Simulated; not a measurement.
# Charge state +1 of V_O (site 1) in ZrO2 (Pca2_1)

How does the lattice of ZrO2 (Pca2_1) respond to V_O (site 1) at charge +1, and which states lie at the filling edge? The model is a cell of 96 host atoms with 1 O taken out.

Program: an electronic-structure code. Level of theory: plane-wave PAW DFT, PBEsol; relaxation and single points of a defect supercell at fixed charge in a uniform background. Results are calculated unless marked as measured.

### 1. Starting point

The cell holds 95 atoms: 32 Zr and 63 O. Its edges and angles: a = 10.514 Å, b = 11.386 Å, c = 10.141 Å, α = 90.0°, β = 90.0°, γ = 62.5°. It derives from ZrO2 (space group Pca2_1). Nearest the centre at fractional (0.549, 0.535, 0.554): Zr79 at 2.03 Å, Zr77 at 2.15 Å, Zr4 at 2.15 Å, O91 at 2.53 Å, O42 at 2.72 Å, O90 at 2.72 Å, O48 at 2.81 Å, O61 at 2.82 Å. The cell carries charge +1.

Screening for the image-charge correction: ε∞ = (5.41, 5.73, 5.43), ε0 = (22.67, 29.02, 27.41), from a response run on this crystal (DFPT, PBEsol) at that run's own cell.

The cell's shortest repeat is 10.1 Å.

The run is spin-polarised, with the moment locked to 1 μB.

### 2. Geometry, PBEsol

Each atom starts 0.05 Å or so off its site in a random direction. Forces are taken at one point at (¼, ¼, ¼). The cell holds 1 electron fewer than the neutral one, with a uniform background that keeps it neutral on the whole. The electron count is odd, so at least one spin is unpaired; this run locks the moment at 1 μB.

The input, qp1_M1.relax/input.yaml:

```yaml
crystal:
  lattice:
    - [10.51374464, 0.0, 0.0]
    - [5.25687232, 10.1001496, 0.0]
    - [0.0, 0.0, 10.14110943]
  atoms:
    - { symbol: Zr, position: [0.08243083, 0.86641349, 0.37366261] }
    - { symbol: Zr, position: [0.33243083, 0.36641349, 0.37366261] }
[... 1 atom line left out ...]
    - { symbol: Zr, position: [0.44884432, 0.63358651, 0.37366261] }
[... 4 atom lines left out ...]
    - { symbol: O, position: [0.2504575, 0.73094175, 0.25003859] }
    - { symbol: O, position: [0.5004575, 0.23094175, 0.25003859] }
[... 1 atom line left out ...]
    - { symbol: O, position: [0.45105873, 0.46502243, 0.30429929] }
    - { symbol: O, position: [0.16608115, 0.53497757, 0.30429929] }
[... 2 atom lines left out ...]
    - { symbol: O, position: [0.48139925, 0.76905825, 0.25003859] }
[... 9 atom lines left out ...]
    - { symbol: Zr, position: [0.33243083, 0.36641349, 0.87366261] }
[... 1 atom line left out ...]
    - { symbol: Zr, position: [0.44884432, 0.63358651, 0.87366261] }
    - { symbol: Zr, position: [0.16756917, 0.63358651, 0.62366261] }
[... 1 atom line left out ...]
    - { symbol: Zr, position: [0.05115568, 0.36641349, 0.62366261] }
    - { symbol: Zr, position: [0.30115568, 0.86641349, 0.62366261] }
    - { symbol: O, position: [0.2504575, 0.73094175, 0.75003859] }
    - { symbol: O, position: [0.5004575, 0.23094175, 0.75003859] }
[... 1 atom line left out ...]
    - { symbol: O, position: [0.45105873, 0.46502243, 0.80429929] }
    - { symbol: O, position: [0.16608115, 0.53497757, 0.80429929] }
[... 2 atom lines left out ...]
    - { symbol: O, position: [0.48139925, 0.76905825, 0.75003859] }
[... 1 atom line left out ...]
    - { symbol: O, position: [0.33391885, 0.46502243, 0.55429929] }
[... 4 atom lines left out ...]
    - { symbol: O, position: [0.01860075, 0.23094175, 0.50003859] }
    - { symbol: O, position: [0.26860075, 0.73094175, 0.50003859] }
    - { symbol: Zr, position: [0.58243083, 0.86641349, 0.37366261] }
    - { symbol: Zr, position: [0.83243083, 0.36641349, 0.37366261] }
    - { symbol: Zr, position: [0.69884432, 0.13358651, 0.37366261] }
[... 1 atom line left out ...]
    - { symbol: Zr, position: [0.66756917, 0.63358651, 0.12366261] }
[... 1 atom line left out ...]
    - { symbol: Zr, position: [0.55115568, 0.36641349, 0.12366261] }
[... 1 atom line left out ...]
    - { symbol: O, position: [0.7504575, 0.73094175, 0.25003859] }
[... 2 atom lines left out ...]
    - { symbol: O, position: [0.95105873, 0.46502243, 0.30429929] }
    - { symbol: O, position: [0.66608115, 0.53497757, 0.30429929] }
[... 1 atom line left out ...]
    - { symbol: O, position: [0.73139925, 0.26905825, 0.25003859] }
[... 10 atom lines left out ...]
    - { symbol: Zr, position: [0.83243083, 0.36641349, 0.87366261] }
[... 2 atom lines left out ...]
    - { symbol: Zr, position: [0.66756917, 0.63358651, 0.62366261] }
    - { symbol: Zr, position: [0.91756917, 0.13358651, 0.62366261] }
    - { symbol: Zr, position: [0.55115568, 0.36641349, 0.62366261] }
[... 1 atom line left out ...]
    - { symbol: O, position: [0.7504575, 0.73094175, 0.75003859] }
    - { symbol: O, position: [1.0004575, 0.23094175, 0.75003859] }
[... 1 atom line left out ...]
    - { symbol: O, position: [0.95105873, 0.46502243, 0.80429929] }
    - { symbol: O, position: [0.66608115, 0.53497757, 0.80429929] }
[... 1 atom line left out ...]
    - { symbol: O, position: [0.73139925, 0.26905825, 0.75003859] }
[... 2 atom lines left out ...]
    - { symbol: O, position: [0.83391885, 0.46502243, 0.55429929] }
    - { symbol: O, position: [0.4995425, 0.76905825, 0.50003859] }
    - { symbol: O, position: [0.7495425, 0.26905825, 0.50003859] }
    - { symbol: O, position: [0.79894127, 0.03497757, 0.55429929] }
    - { symbol: O, position: [0.51860075, 0.23094175, 0.50003859] }
    - { symbol: O, position: [0.76860075, 0.73094175, 0.50003859] }
  host:
    repeats: [2, 1, 2]
    atoms:
      - { symbol: Zr, position: [0.16486166, 0.86641349, 0.74732522] }
      - { symbol: Zr, position: [0.66486166, 0.36641349, 0.74732522] }
      # ... 22 more atoms of the perfect host
total_charge: 1
basis:
  ecutwfc: 420
  xc_grid: 2
hamiltonian:
  xc: pbesol
  pseudopotentials: { kind: paw, paw: { folder: soft_1 }, xc_functional: pbe }
kpoints:
  mp_grid: { grid: [1, 1, 1], shift: [0.25, 0.25, 0.25] }
magnetization:
  spin_polarized: true
  initial_magnetization: 1
  spin_locking: { lock_magnetization: hard }
scf:
  occupations: { method: fixed }
  max_iter: 80
output:
  forces: true
  charged_corrections:
    epsilon: [5.41, 5.73, 5.43]
    static_epsilon: [22.67, 29.02, 27.41]
    defect_position: [0.548941, 0.534978, 0.554299]
relax:
  f_tol: 0.02
  max_steps: 80
  random_displacement: { amplitude: 0.05, seed: 9242 }
checkpoint:
  write: "../qp1_M1.relax.run"
  compress: false
  write_wavefunctions: true
  write_every: 100000
```

The run is started by

```
dft run input.yaml --threads 8 --pin off --max-ram 15073MiB --backend cpu --events-out ev --progress --plain --runs-dir out
```

Numbers of over 12 decimals in the logs are rounded to 6 here.

The log of the run:

```text
[... repeated set-up lines and file paths are left out, and long positions are rounded to six places ...]
Engine: dft, aarch64-unknown-linux-gnu
Pseudopotentials: kind: paw
Pseudopotential: Zr, paw, valence charge 12, recommended cutoff 420 eV (normal), soft_1/Zr.paw
Pseudopotential: O, paw, valence charge 6, recommended cutoff 420 eV (normal), soft_1/O.paw
Functional definition: PBEsol
  exchange = pbesol_x
  correlation = pbesol_c
Crystal: 95 atoms, lattice volume = 1076.888 Å³
Basis set: ecut = 420 eV, 21045 PW (Γ), exchange–correlation on 144×160×144 points (8 copies of the dense FFT grid, shifted against one another)
Bands: 476, of which v1, the nominal top of the filled ones, is band 381 counted from 1 (380 counted from 0)
Symmetry: 1 space group operations
k-points: 1
Non-local potential: Zr, projectors of the file, l = 0: 3, l = 1: 2, l = 2: 2, l = 3: 1
Non-local potential: O, projectors of the file, l = 0: 2, l = 1: 2, l = 2: 1
PAW form: soft (Blöchl's): semilocal exchange-correlation on the pseudo side does not see the compensation charge
PAW frozen core: Zr, regenerated for the run's functional, and the local potential with it (the file was generated under x = pbe(κ = 0.804, μ = 0.219515), c = pbe(β = 0.066725))
PAW frozen core: O, regenerated for the run's functional, and the local potential with it (the file was generated under x = pbe(κ = 0.804, μ = 0.219515), c = pbe(β = 0.066725))
PAW one-centre angular grid: Zr, 590 points (default); XC on 64 Gauss nodes
PAW one-centre angular grid: O, 110 points (default); XC on 64 Gauss nodes
Initial density: superposition of atomic densities (chi_scale 0.1, normalization cell, long waves kept (reshape's long-wave potential 0.25 eV rms))
Starting moments: Σ|m| = 1 μB on 95 of 95 sites
Initial wavefunctions: pseudopotential atomic-orbital guess
Functional: x = pbesol(κ = 0.804, μ = 0.123457), c = pbesol(β = 0.046)
SCF iter   1: F=—  HF=-167633.779776 eV  |F-HF|=—  |Δ(HF+E_count)|=         —  Δρ=2.73e-2 (↑2.68e-2 ↓2.73e-2)  dr2=2.71e1  dr2_m=6.37e-2  M=1.000 μB ∫|m|=1.054 μB  β_m=0.30  ethr=3.10e-3  ⟨swp⟩=4.0  Hψ=2896  notcnv=0  defer=186
preconditioner: auto → Resta (q_TF=auto, 2.575 Å⁻¹)  ε∞=4.2  [insulator: Δε(μ)=1.496 eV  Ē_g=16.751 eV  n_scr=320 (ndim 8)  ℏωp=29.9 eV  f_vac=0.000  ε∞_Penn≈4.2]
spin=Collinear: Resta preconditioning applied to the charge; magnetization (m = ρ↑ − ρ↓) channel mixes plain (no charge-response kernel on spin).
SCF iter   2: F=—  HF=-167632.247117 eV  |F-HF|=—  |Δ(HF+E_count)|=    1.53e0  Δρ=2.00e-2 (↑1.97e-2 ↓2.00e-2)  dr2=1.39e1  dr2_m=3.53e-2  M=1.000 μB ∫|m|=1.047 μB  β_m=0.64  ethr=3.10e-3  ⟨swp⟩=1.5  Hψ=1019  notcnv=0  defer=186
SCF iter   3: F=—  HF=-167631.221377 eV  |F-HF|=—  |Δ(HF+E_count)|=    1.03e0  Δρ=5.95e-3 (↑5.81e-3 ↓5.95e-3)  dr2=1.68e0  dr2_m=8.56e-4  M=1.000 μB ∫|m|=1.039 μB  β_m=0.59  ethr=1.83e-3  ⟨swp⟩=4.0  Hψ=1545  notcnv=0  defer=187
SCF iter   4: F=—  HF=-167630.970633 eV  |F-HF|=—  |Δ(HF+E_count)|=   2.51e-1  Δρ=1.69e-3 (↑1.69e-3 ↓1.67e-3)  dr2=9.56e-2  dr2_m=1.21e-4  M=1.000 μB ∫|m|=1.039 μB  β_m=0.80  ethr=2.21e-4  ⟨swp⟩=2.0  Hψ=1536  notcnv=0  defer=186
SCF iter   5: F=—  HF=-167631.019689 eV  |F-HF|=—  |Δ(HF+E_count)|=   4.91e-2  Δρ=4.84e-4 (↑4.84e-4 ↓4.81e-4)  dr2=8.40e-3  dr2_m=9.24e-6  M=1.000 μB ∫|m|=1.037 μB  β_m=0.83  ethr=1.26e-5  ⟨swp⟩=2.5  Hψ=1162  notcnv=0  defer=187
SCF iter   6: F=—  HF=-167631.024440 eV  |F-HF|=—  |Δ(HF+E_count)|=   4.75e-3  Δρ=3.44e-4 (↑3.44e-4 ↓3.44e-4)  dr2=4.11e-3  dr2_m=4.82e-7  M=1.000 μB ∫|m|=1.036 μB  β_m=0.71  ethr=1.10e-6  ⟨swp⟩=2.0  Hψ=1461  notcnv=0  defer=187
SCF iter   7: F=—  HF=-167631.024009 eV  |F-HF|=—  |Δ(HF+E_count)|=   4.31e-4  Δρ=7.56e-5 (↑7.45e-5 ↓7.56e-5)  dr2=1.95e-4  dr2_m=1.45e-7  M=1.000 μB ∫|m|=1.036 μB  β_m=0.79  ethr=5.41e-7  ⟨swp⟩=2.0  Hψ=1280  notcnv=0  defer=187
SCF iter   8: F=—  HF=-167631.024132 eV  |F-HF|=—  |Δ(HF+E_count)|=   1.22e-4  Δρ=1.74e-5 (↑1.74e-5 ↓1.73e-5)  dr2=1.16e-5  dr2_m=1.57e-8  M=1.000 μB ∫|m|=1.036 μB  β_m=0.87  ethr=2.56e-8  ⟨swp⟩=2.0  Hψ=1283  notcnv=0  defer=187
SCF iter   9: F=-167631.024136 eV  HF=-167631.024141 eV  |F-HF|=4.36e-6  |Δ(HF+E_count)|=   8.86e-6  Δρ=1.29e-5 (↑1.28e-5 ↓1.29e-5)  dr2=5.84e-6  dr2_m=1.64e-9  M=1.000 μB ∫|m|=1.036 μB  ethr=1.31e-9  ⟨swp⟩=3.5  Hψ=2483  notcnv=0
SCF 1 converged in 9 iterations: F = -167631.024136 eV  dr2 = 5.84e-6
  greatest PAW one-centre occupation: 0.996 electrons in one spin orbital (limit 2), on the Zr atom at site 49 (counted from 0), in its partial waves of l = 0
relax step   1: F+E_penalty+E_count = -167631.02413629 eV  Δ(F+E_penalty+E_count) = +0.000e0 eV  max|allowed force component| = 2.529e0 eV/Å  Δτ_max = 0.0000 Å  (9 SCF iters, dr2 threshold 1.00e-5 eV, accepted)
[... the SCF cycles and remarks between the steps are left out from here to the last step ...]
relax step   2: F+E_penalty+E_count = -167633.08943255 eV  Δ(F+E_penalty+E_count) = -2.065e0 eV  max|allowed force component| = 1.222e0 eV/Å  Δτ_max = 0.1957 Å  (6 SCF iters, dr2 threshold 1.00e-4 eV, accepted)
relax step   3: F+E_penalty+E_count = -167633.65891216 eV  Δ(F+E_penalty+E_count) = -5.695e-1 eV  max|allowed force component| = 9.247e-2 eV/Å  Δτ_max = 0.0708 Å  (5 SCF iters, dr2 threshold 9.33e-5 eV, accepted)
relax step   4: F+E_penalty+E_count = -167633.66679877 eV  Δ(F+E_penalty+E_count) = -7.887e-3 eV  max|allowed force component| = 3.364e-2 eV/Å  Δτ_max = 0.0270 Å  (7 SCF iters, dr2 threshold 5.34e-7 eV, accepted)
SCF iter   1: F=—  HF=-167633.665684 eV  |F-HF|=—  |Δ(HF+E_count)|=         —  Δρ=1.57e-4 (↑1.53e-4 ↓1.57e-4)  dr2=6.42e-4  dr2_m=4.44e-6  M=1.000 μB ∫|m|=1.033 μB  β_m=0.30  ethr=8.30e-7  ⟨swp⟩=5.0  Hψ=1810  notcnv=0  defer=187
SCF iter   2: F=—  HF=-167633.665630 eV  |F-HF|=—  |Δ(HF+E_count)|=   5.46e-5  Δρ=1.11e-4 (↑1.08e-4 ↓1.11e-4)  dr2=3.05e-4  dr2_m=2.41e-6  M=1.000 μB ∫|m|=1.033 μB  β_m=0.62  ethr=8.43e-8  ⟨swp⟩=1.0  Hψ=1016  notcnv=0  defer=176
SCF iter   3: F=—  HF=-167633.665590 eV  |F-HF|=—  |Δ(HF+E_count)|=   4.00e-5  Δρ=3.28e-5 (↑3.19e-5 ↓3.28e-5)  dr2=3.29e-5  dr2_m=7.05e-8  M=1.000 μB ∫|m|=1.033 μB  β_m=0.58  ethr=4.01e-8  ⟨swp⟩=2.0  Hψ=1505  notcnv=0  defer=176
SCF iter   4: F=—  HF=-167633.667613 eV  |F-HF|=—  |Δ(HF+E_count)|=   2.02e-3  Δρ=8.83e-6 (↑8.78e-6 ↓8.83e-6)  dr2=2.31e-6  dr2_m=7.07e-9  M=1.000 μB ∫|m|=1.033 μB  β_m=0.69  ethr=4.33e-9  ⟨swp⟩=2.0  Hψ=1240  notcnv=0  defer=176
SCF iter   5: F=—  HF=-167633.667614 eV  |F-HF|=—  |Δ(HF+E_count)|=   2.37e-7  Δρ=2.42e-6 (↑2.25e-6 ↓2.42e-6)  dr2=2.02e-7  dr2_m=1.03e-9  M=1.000 μB ∫|m|=1.033 μB  β_m=0.73  ethr=3.04e-10  ⟨swp⟩=2.0  Hψ=1473  notcnv=0  defer=176
SCF iter   6: F=-167633.667614 eV  HF=-167633.667614 eV  |F-HF|=2.28e-8  |Δ(HF+E_count)|=   5.82e-8  Δρ=1.28e-6 (↑1.28e-6 ↓1.27e-6)  dr2=5.48e-8  dr2_m=1.98e-10  M=1.000 μB ∫|m|=1.033 μB  ethr=1.31e-11  ⟨swp⟩=3.5  Hψ=2483  notcnv=0
SCF 5 converged in 6 iterations: F = -167633.667614 eV  dr2 = 5.48e-8
relax step   5: F+E_penalty+E_count = -167633.66761359 eV  Δ(F+E_penalty+E_count) = -8.148e-4 eV  max|allowed force component| = 7.607e-3 eV/Å  Δτ_max = 0.0079 Å  (6 SCF iters, accepted)
NSCF: frozen V_eff on 1 k-points
the band table was solved once a step of the walk had ended and its energy, with any forces and stress, was formed, with the checks that follow a solve (3869 applications of the Hamiltonian). They found nothing against the state; [...]
SCF converged after 6 iterations
Stability checked in part: among states of this total moment the steps that led to this state did not find it unstable. No probe was made; neither looks for a lower state of another moment (fixed_total_moment; see scf.lower_state_search)
Magnetization: 1.0000 μB (381.0000 up, 380.0000 down)
Absolute magnetization: 1.0368 μB (∫|ρ↑−ρ↓|, with the PAW one-centre terms)
Spin contamination: 0.0019 ħ² per cell (⟨S²⟩ above its minimum at these occupations)
Per-site moments (μB) at R_I (Å): [(0.000672482, 0.836607), (0.00230525, 0.838357), (0.000257239, 0.839068), [... 92 left out ...]
Free energy (F): -167633.667614 eV
Harris-Foulkes:  -167633.667614 eV  (|F-HF|=2.28e-8)
Internal energy: -167633.667614 eV  (E = F + TS)
E sigma→0 (E₀):  -167633.667614 eV
Fermi energy:    13.553641 (↑ 13.553641, ↓ 10.940964) eV
--- Per-component energies (eV) ---
  E_band       = -2503.050755
  E_kinetic    = 20764.190070
  E_local      = -37114.278246  (includes V_loc(G=0)·N_el)
  E_nonlocal   = 5664.658232
  E_hartree    = 12775.096394
  E_xc         = -9420.337194
  E_vxc        = -11616.681342  (∫ρ·V_xc dr)
  E_paw        = -102979.161208  (= ΣΔE_a)
  E_vpaw       = -5751.181770  (= ΣTr[D̂ρ^β])
  E_aug_tail   = 0.048116  (compensation charges beyond the density's cutoff)
  E_ewald      = -57331.409988
  E_core_change = 7.526210  (= ΣΔE_core)
  E_smearing   = -0.000000  (= −TS)
  E_closure    = 0.000000  (closes the sum)
  E_deformation_potential = 21.083175  (in the stress; not in F)
  Σ components = -167633.667614   (vs F -167633.667614, Δ=0.00e0)
--- Forces (eV/Å), atoms counted from 1 ---
  atom   1  Zr     0.00016278     0.00101937    -0.00125358
  atom   2  Zr    -0.00399098     0.00232896    -0.00187495
  [... 1 atom left out ...]
  atom   4  Zr     0.00083999     0.00200452     0.00007537
  [... 37 atoms left out ...]
  atom  42  O      0.00322330     0.00080116    -0.00077620
  [... 5 atoms left out ...]
  atom  48  O     -0.00382558     0.00383363     0.00008078
  [... 12 atoms left out ...]
  atom  61  O     -0.00187713    -0.00368696     0.00459443
  [... 15 atoms left out ...]
  atom  77  Zr     0.00181462     0.00083208    -0.00099369
  [... 1 atom left out ...]
  atom  79  Zr     0.00760713    -0.00251310    -0.00027993
  [... 5 atoms left out ...]
  atom  85  O     -0.00198237     0.00004961    -0.00684722
  [... 4 atoms left out ...]
  atom  90  O     -0.00186847     0.00359824     0.00061269
  atom  91  O     -0.00068647    -0.00340470     0.00165510
  atom  92  O     -0.00603113     0.00505519     0.00143406
  [... 3 atoms left out ...]
  max |Σ_I F_I| component: 1.15e-5 eV/Å
--- Charged-cell corrections in eV (Makov–Payne, q = +1.000 e, ε = [22.670, 29.020, 27.410]) ---
  F (periodic)     = -167633.667614  (uncorrected; the corrections below are reported, never added to it)
  E_corr1          = +0.076570  (monopole, q²α_M/2ε̄L, of the cell on which ε is isotropic)
  F Makov-Payne    = -167633.591044  (F + E_corr1; no measured alignment; for a localised charge, not one spread in a band: unchecked)
  no potential alignment in this run, which stands beside a crystal: run the host's input off dft write-host-input, and read the two finished runs by dft place-levels (neither reads a slab, a wire or a sheet, whose cell leaves a vacuum)
--- Band table (eV) ---
  k-point 0 ↑: bands = ["-36.4730", "-36.3365", "-36.3265", "-36.3215", [... 468 left out ...] "17.8170", "17.8493", "17.9114", "17.9741"]
  k-point 0 ↓: bands = ["-36.4018", "-36.3316", "-36.3245", "-36.3199", [... 468 left out ...] "17.8288", "17.8674", "17.9440", "17.9844"]
--- Relaxed structure (5 steps of the walk, 5 accepted, 0 SCFs on fresh bases) ---
  F+E_penalty+E_count = -167633.66761359 eV   max|allowed force component| = 7.607e-3 eV/Å
  atoms:
    - { symbol: Zr, position: [0.082042, 0.867958, 0.374034] }
    - { symbol: Zr, position: [0.332668, 0.366917, 0.373731] }
    [... 1 atom left out ...]
    - { symbol: Zr, position: [0.443253, 0.638624, 0.364638] }
    [... 37 atoms left out ...]
    - { symbol: O, position: [0.343384, 0.469103, 0.551097] }
    [... 5 atoms left out ...]
    - { symbol: O, position: [0.271661, 0.730151, 0.499167] }
    [... 12 atoms left out ...]
    - { symbol: O, position: [0.662460, 0.536364, 0.304935] }
    [... 15 atoms left out ...]
    - { symbol: Zr, position: [0.675492, 0.637402, 0.629925] }
    [... 1 atom left out ...]
    - { symbol: Zr, position: [0.552061, 0.356109, 0.627902] }
    [... 5 atoms left out ...]
    - { symbol: O, position: [0.664994, 0.532675, 0.798976] }
    [... 4 atoms left out ...]
    - { symbol: O, position: [0.827305, 0.466788, 0.553702] }
    - { symbol: O, position: [0.508465, 0.752139, 0.500024] }
    - { symbol: O, position: [0.742265, 0.275205, 0.502245] }
    [... 3 atoms left out ...]
```

Elapsed: 3.2 min, on 8 threads of Arm Neoverse V1, shared host; peak memory 5.5 GiB.

Step by step:

```csv
step,energy less that of the first step (eV),largest force component (eV/Å)
1,0.0000,2.5286
2,-2.0653,1.2216
3,-2.6348,0.0925
4,-2.6427,0.0336
5,-2.6435,0.0076
```

The atoms that moved most (Å, from the sites as typed, ahead of the random displacement, the mean shift of all atoms taken out):

```csv
atom,dx,dy,dz,length
O91,0.001,-0.173,0.000,0.173
O42,0.117,0.039,-0.033,0.127
Zr79,-0.049,-0.107,0.043,0.125
Zr77,0.099,0.036,0.063,0.123
Zr4,-0.037,0.048,-0.092,0.110
O92,-0.048,0.060,0.022,0.080
O90,-0.064,0.015,-0.006,0.067
O85,-0.028,-0.026,-0.054,0.066
```

The largest force component ends at 0.0076 eV/Å, within the tolerance of 0.02 eV/Å. The energy fell by 2.64 eV, counted from the randomly displaced start.

Neighbours of the ideal centre at the end:

```csv
atom,distance (Å)
Zr79,2.155
Zr4,2.262
Zr77,2.270
O91,2.372
O42,2.594
O90,2.659
O92,2.758
O85,2.760
O48,2.787
O61,2.799
```

(Continued in part 2 of 2.)

[Logs are printed without paths, hosts, clocks, repeated set-up lines and the standing remarks that a program may print on its own settings, such as how far it seeks lower states.]

[Hosts, paths, dates, database ids (printed as entryN), source tags and the programs' standing remarks are cut or masked in the printed files.]

[A defect's name tells the site on which it was built; relaxed atoms can leave that site.]

[For some hosts the program warned that the k-mesh of the response run may be too coarse for force constants and the static dielectric constant; such warnings are not shown here.]
